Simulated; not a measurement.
Planning a run of the program on ZrO2 (P2_1/c). The input:

```yaml
crystal:
  lattice:
    - [5.1487, 0.0, 0.0]
    - [0.0, 5.2023, 0.0]
    - [-0.8477618041, 0.0, 5.2551587544]
  atoms:
    - { symbol: Zr, position: [0.2762, 0.0397, 0.209] }
    - { symbol: Zr, position: [0.7238, 0.5397, 0.291] }
    - { symbol: Zr, position: [0.7238, 0.9603, 0.791] }
    - { symbol: Zr, position: [0.2762, 0.4603, 0.709] }
    - { symbol: O, position: [0.449, 0.7559, 0.4792] }
    - { symbol: O, position: [0.551, 0.2559, 0.0208] }
    - { symbol: O, position: [0.551, 0.2441, 0.5208] }
    - { symbol: O, position: [0.449, 0.7441, 0.9792] }
    - { symbol: O, position: [0.0694, 0.3315, 0.3463] }
    - { symbol: O, position: [0.9306, 0.8315, 0.1537] }
    - { symbol: O, position: [0.9306, 0.6685, 0.6537] }
    - { symbol: O, position: [0.0694, 0.1685, 0.8463] }
kpoints:
  mp_grid: { grid: [4, 4, 4] }
hamiltonian:
  xc: r2scan
scf:
  occupations: { method: fixed }
gw:
  n_empty_bands: 126
  ecut_chi: 54
  qp_bands: [v4, c4]
  qp_kpoints: band_edges
  screening: { model: contour_deformation }
```

```sh
dft run input.yaml --threads 3 --pin off --max-ram 92160MiB --backend cuda --events-out ev --progress --plain --runs-dir out --devices 1 --max-vram 13GiB
```

**Question.** Estimate wall time and host memory on 1 × NVIDIA H100 80GB HBM3 (shared by 6 runs) with 3 threads of AMD EPYC 7R13 (Zen 3), shared host.

It took 55 s; on shared hardware allow 28 s to 1.8 min. Peak host memory was 1.7 GiB. The sizes that set the cost: 3617 plane waves a state, 30 irreducible k points, 174 bands summed, 119 plane waves in the screening and 8 SCF cycles.

The screening grows as filled bands × empty bands × pairs of k points, times the square of the screening basis for the matrix.

[Paths, hosts, dates, memory and timing lines, banners, echoed tables and standing remarks are left out of the program output.]

[Logs are printed without paths, hosts, clocks, repeated set-up lines and the standing remarks that a program may print on its own settings, such as how far it seeks lower states.]

[Runs of the session that timed out or met a known fault of the program may be left out.]

[Cells called generated may have been cut or substituted from an entry of the Crystallography Open Database or the Materials Project.]

[Hosts, paths, dates, database ids (printed as entryN), source tags and the programs' standing remarks are cut or masked in the printed files.]
